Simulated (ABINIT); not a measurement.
# BP (scaled on purpose to 0.92 of the tabulated volume): electron–phonon self-energy of the band edges in ABINIT, part 2 of 3

Aim: the zero-point and thermal shift of the gap of BP (scaled on purpose to 0.92 of the tabulated volume) in non-adiabatic Allen–Heine–Cardona theory.

ABINIT 10.8.3; DFT LDA, scalar-relativistic, plane waves, PseudoDojo norm-conserving pseudopotentials.

So far. Step 3 (Phonons and first-order potentials): The ε∞ is isotropic, 9.45. Step 6 (Self-energy, k-mesh 8×8×8, fine mesh 8×8×8): On the mass shell the zero-point shift moves by +6 meV from the mesh before. The band edge has moved to another point of the mesh, so part of the change comes from another state.

**7. The electron–phonon self-energy, k-mesh 16×16×16, fine mesh 16×16×16**

Contents of eph_q16.abi:

```
# electron-phonon self-energy
optdriver 7
eph_task 4
getddb_filepath "merged_DDB"
getdvdb_filepath "merged_DVDB"
getwfk_filepath "nscf16_14o_WFK"
getpot_filepath "gso_POT"
ddb_ngqpt 4 4 4
eph_ngqpt_fine 16 16 16
eph_stern 1
eph_intmeth 1
zcut 0.01 eV
tmesh 0.0 100.0 9
gw_qprange 0
symsigma 1
eph_frohl_ntheta 12
nfreqsp 241
freqspmax 2.4 eV
prtphdos 0
mixprec 1
boxcutmin 1.1
tolwfr 1.0d-14

# basis, mesh and filling
ecut 38.0
ngkpt 16 16 16
nshiftk 1
shiftk 0.0 0.0 0.0
istwfk *1
occopt 1
nband 14
nstep 100
diemac 9.0
prtebands 0
prtgsr 0

# cell and atoms
acell 3*1.0 Angstrom
rprim 
    -2.206804047 0.0 2.206804047
    0.0 2.206804047 2.206804047
    -2.206804047 2.206804047 0.0
ntypat 2
znucl 5 15
natom 2
typat 1 2
xred 
    0.0 0.0 0.0
    0.25 0.25 0.25
pp_dirpath "./pseudo"
pseudos "B.upf, P.upf"
```

Run with:

```
> OMP_NUM_THREADS=1 mpirun -n 4 abinit eph_q16.abi > eph_q16.log
```

It took 61 s on 4 MPI ranks of Arm Neoverse V1, shared host; peak memory 0.11 GiB.

Bands 1 to 4 are filled; E_QP and Z are left blank where the level sits near a pole and the linearised equation fails. Self energy, by row:

```
T (K)      k1      k2  k3  band  E_KS (eV)  E_QP (eV)  E_QP - E_KS (eV)  Re Sigma(E_KS) (eV)  Im Sigma(E_KS) (eV)      Z  Fan-Migdal (eV)  Debye-Waller (eV)
    0       0       0   0     2      8.261      8.316             0.055                0.059               -0.001  0.927           -0.741              0.801
    0       0       0   0     3      8.261      8.316             0.055                0.059               -0.001  0.927           -0.741              0.801
    0       0       0   0     4      8.261      8.316             0.055                0.059               -0.001  0.927           -0.741              0.801
    0       0       0   0     5      11.79      11.78            -0.011               -0.014                -0.09  0.768           -0.414              0.401
    0       0       0   0     6      11.79      11.78            -0.011               -0.014                -0.09  0.768           -0.414              0.401
    0       0       0   0     7      11.79      11.78            -0.011               -0.014                -0.09  0.768           -0.414              0.401
  300       0       0   0     2      8.261      8.323             0.062                0.069               -0.001  0.899           -1.068              1.137
  300       0       0   0     3      8.261      8.323             0.062                0.069               -0.001  0.899           -1.068              1.137
  300       0       0   0     4      8.261      8.323             0.062                0.069               -0.001  0.899           -1.068              1.137
  300       0       0   0     5      11.79          -                 -               -0.017               -0.106      -           -0.614              0.597
  300       0       0   0     6      11.79          -                 -               -0.017               -0.106      -           -0.614              0.597
  300       0       0   0     7      11.79          -                 -               -0.017               -0.106      -           -0.614              0.597
  600       0       0   0     2      8.261      8.339             0.078                0.097               -0.004    0.8            -1.72              1.818
  600       0       0   0     3      8.261      8.339             0.078                0.097               -0.004    0.8            -1.72              1.818
  600       0       0   0     4      8.261      8.339             0.078                0.097               -0.004    0.8            -1.72              1.818
  600       0       0   0     5      11.79          -                 -               -0.027               -0.156      -            -1.01              0.983
  600       0       0   0     6      11.79          -                 -               -0.027               -0.156      -            -1.01              0.983
  600       0       0   0     7      11.79          -                 -               -0.027               -0.156      -            -1.01              0.983
    0  0.4375  0.4375   0     3      3.953      3.943            -0.009               -0.015               -0.024  0.625           -0.514              0.499
    0  0.4375  0.4375   0     4      3.953      3.943            -0.009               -0.015               -0.024  0.625           -0.514              0.499
    0  0.4375  0.4375   0     5       9.36      9.321             -0.04               -0.042                    0  0.955           -0.196              0.154
  300  0.4375  0.4375   0     3      3.953      3.951            -0.002               -0.003               -0.034  0.617           -0.717              0.714
  300  0.4375  0.4375   0     4      3.953      3.951            -0.002               -0.003               -0.034  0.617           -0.717              0.714
  300  0.4375  0.4375   0     5       9.36      9.315            -0.046               -0.049               -0.001  0.943           -0.285              0.237
  600  0.4375  0.4375   0     3      3.953      3.961             0.008                0.013               -0.059  0.619           -1.133              1.146
  600  0.4375  0.4375   0     4      3.953      3.961             0.008                0.013               -0.059  0.619           -1.133              1.146
  600  0.4375  0.4375   0     5       9.36      9.296            -0.064               -0.069               -0.002  0.932           -0.465              0.397
```

Non-adiabatic Allen-Heine-Cardona theory, fixed cell. The shift of the fundamental gap, on the mass shell by temperature:

```
temperature (K)  shift of the fundamental gap, on the mass shell (meV)
              0                                                   -101
            100                                                   -102
            200                                                   -107
            300                                                   -118
            400                                                   -131
            500                                                   -148
            600                                                   -166
            700                                                   -186
            800                                                   -206
```

On the mass shell the zero-point shift moves by +5 meV from the mesh before. The band edge has moved to another point of the mesh, so part of the change comes from another state.

**8. Bands for the sum, k-mesh 24×24×24**

The geometry of step 4 again, with the k-mesh changed.

Contents of nscf24_14.abi:

```
# bands on the mesh of the sum
iscf -2
getden_filepath "gso_DEN"
tolwfr 1.0d-16
nbdbuf 4
prtwf 1

# basis, mesh and filling
ecut 38.0
ngkpt 24 24 24
nshiftk 1
shiftk 0.0 0.0 0.0
istwfk *1
occopt 1
nband 18
nstep 100
diemac 9.0
prtebands 0
prtgsr 0

# cell and atoms
acell 3*1.0 Angstrom
rprim 
    -2.206804047 0.0 2.206804047
    0.0 2.206804047 2.206804047
    -2.206804047 2.206804047 0.0
ntypat 2
znucl 5 15
natom 2
typat 1 2
xred 
    0.0 0.0 0.0
    0.25 0.25 0.25
pp_dirpath "./pseudo"
pseudos "B.upf, P.upf"
```

The mesh is denser.

Run with:

```
> OMP_NUM_THREADS=1 mpirun -n 4 abinit nscf24_14.abi > nscf24_14.log
```

It took 76 s on 4 MPI ranks; peak memory 0.11 GiB; 5 min of CPU time.

Numbers from this step:

```
gap on the mesh of this run : 1.095 eV
```

Against step 4 (now k-mesh 24×24×24), the gap on the mesh of this run goes from 1.17 eV to 1.09 eV.

**9. The electron–phonon self-energy, k-mesh 24×24×24, fine mesh 24×24×24**

eph_q24.abi, as its differences from eph_q16.abi of step 7:

```diff
@@ -5,6 +5,6 @@
 getdvdb_filepath "merged_DVDB"
-getwfk_filepath "nscf16_14o_WFK"
+getwfk_filepath "nscf24_14o_WFK"
 getpot_filepath "gso_POT"
 ddb_ngqpt 4 4 4
-eph_ngqpt_fine 16 16 16
+eph_ngqpt_fine 24 24 24
 eph_stern 1
@@ -25,3 +25,3 @@
 ecut 38.0
-ngkpt 16 16 16
+ngkpt 24 24 24
 nshiftk 1
```

Run with:

```
> OMP_NUM_THREADS=1 mpirun -n 4 abinit eph_q24.abi > eph_q24.log
```

Wall time 3 min (4 MPI ranks); peak memory 0.16 GiB; 12 min of CPU time.

Bands 1 to 4 are filled; E_QP and Z are left blank where the level sits near a pole and the linearised equation fails. Self energy, by row:

```
T (K)      k1      k2  k3  band  E_KS (eV)  E_QP (eV)  E_QP - E_KS (eV)  Re Sigma(E_KS) (eV)  Im Sigma(E_KS) (eV)      Z  Fan-Migdal (eV)  Debye-Waller (eV)
    0       0       0   0     2      8.261      8.316             0.055                0.059               -0.001  0.927           -0.742              0.801
    0       0       0   0     3      8.261      8.316             0.055                0.059               -0.001  0.927           -0.742              0.801
    0       0       0   0     4      8.261      8.316             0.055                0.059               -0.001  0.927           -0.742              0.801
    0       0       0   0     5      11.79          -                 -                -0.03               -0.066      -           -0.431              0.401
    0       0       0   0     6      11.79          -                 -                -0.03               -0.066      -           -0.431              0.401
    0       0       0   0     7      11.79          -                 -                -0.03               -0.066      -           -0.431              0.401
  300       0       0   0     2      8.261      8.324             0.063                 0.07               -0.001  0.897           -1.079              1.149
  300       0       0   0     3      8.261      8.324             0.063                 0.07               -0.001  0.897           -1.079              1.149
  300       0       0   0     4      8.261      8.324             0.063                 0.07               -0.001  0.897           -1.079              1.149
  300       0       0   0     5      11.79          -                 -               -0.031                -0.08      -           -0.635              0.604
  300       0       0   0     6      11.79          -                 -               -0.031                -0.08      -           -0.635              0.604
  300       0       0   0     7      11.79          -                 -               -0.031                -0.08      -           -0.635              0.604
  600       0       0   0     2      8.261      8.343             0.082                  0.1               -0.002   0.82           -1.742              1.842
  600       0       0   0     3      8.261      8.343             0.082                  0.1               -0.002   0.82           -1.742              1.842
  600       0       0   0     4      8.261      8.343             0.082                  0.1               -0.002   0.82           -1.742              1.842
  600       0       0   0     5      11.79          -                 -               -0.038               -0.116      -           -1.035              0.997
  600       0       0   0     6      11.79          -                 -               -0.038               -0.116      -           -1.035              0.997
  600       0       0   0     7      11.79          -                 -               -0.038               -0.116      -           -1.035              0.997
    0  0.4167  0.4167   0     3      4.026       4.03             0.004                0.007               -0.038  0.639           -0.496              0.502
    0  0.4167  0.4167   0     4      4.026       4.03             0.004                0.007               -0.038  0.639           -0.496              0.502
    0  0.4167  0.4167   0     5      9.356      9.316             -0.04               -0.042                    0  0.958           -0.216              0.174
  300  0.4167  0.4167   0     3      4.026      4.033             0.008                0.013                -0.05  0.579           -0.712              0.725
  300  0.4167  0.4167   0     4      4.026      4.033             0.008                0.013                -0.05  0.579           -0.712              0.725
  300  0.4167  0.4167   0     5      9.356       9.31            -0.046               -0.049               -0.001  0.948           -0.316              0.268
  600  0.4167  0.4167   0     3      4.026          -                 -                0.021                -0.08      -           -1.147              1.167
  600  0.4167  0.4167   0     4      4.026          -                 -                0.021                -0.08      -           -1.147              1.167
  600  0.4167  0.4167   0     5      9.356       9.29            -0.067               -0.069               -0.003  0.966           -0.516              0.447
```

Non-adiabatic Allen-Heine-Cardona theory, fixed cell. Shift of the fundamental gap, on the mass shell against temperature:

```
temperature (K)  shift of the fundamental gap, on the mass shell (meV)
              0                                                   -101
            100                                                   -102
            200                                                   -108
            300                                                   -119
            400                                                   -132
            500                                                   -150
            600                                                   -169
            700                                                   -189
            800                                                   -211
```

On the mass shell the zero-point shift moves by +0 meV from the mesh before. The band edge has moved to another point of the mesh, so part of the change comes from another state.

**10. Self-energy on 24×24×24, no Fröhlich term, k-mesh 24×24×24, fine mesh 24×24×24**

eph_q24-nofrohl.abi, as its differences from eph_q24.abi of step 9:

```diff
@@ -15,3 +15,3 @@
 symsigma 1
-eph_frohl_ntheta 12
+eph_frohl_ntheta 0
 nfreqsp 241
```

Run with:

```
> OMP_NUM_THREADS=1 mpirun -n 4 abinit eph_q24-nofrohl.abi > eph_q24-nofrohl.log
```

The job ended after 2.9 min (4 MPI ranks; peak memory 0.16 GiB; 12 min of CPU time).

Numbers from this step:

| Item | Value |
| --- | --- |
| zero-point shift, linearised | -94 meV |
| zero-point shift on the mass shell | -100 meV |
| conduction shift | -41 meV, on the mass shell, 0 K |
| gap shift at 300 K | -117 meV |

(Continued in part 3 of 3.)

[Launcher and loader lines and one remark on files are left out of these logs.]

[Logs are printed without paths, hosts, clocks, repeated set-up lines and the standing remarks that a program may print on its own settings, such as how far it seeks lower states.]

[Hosts, paths, dates, database ids (printed as entryN), source tags and the programs' standing remarks are cut or masked in the printed files.]
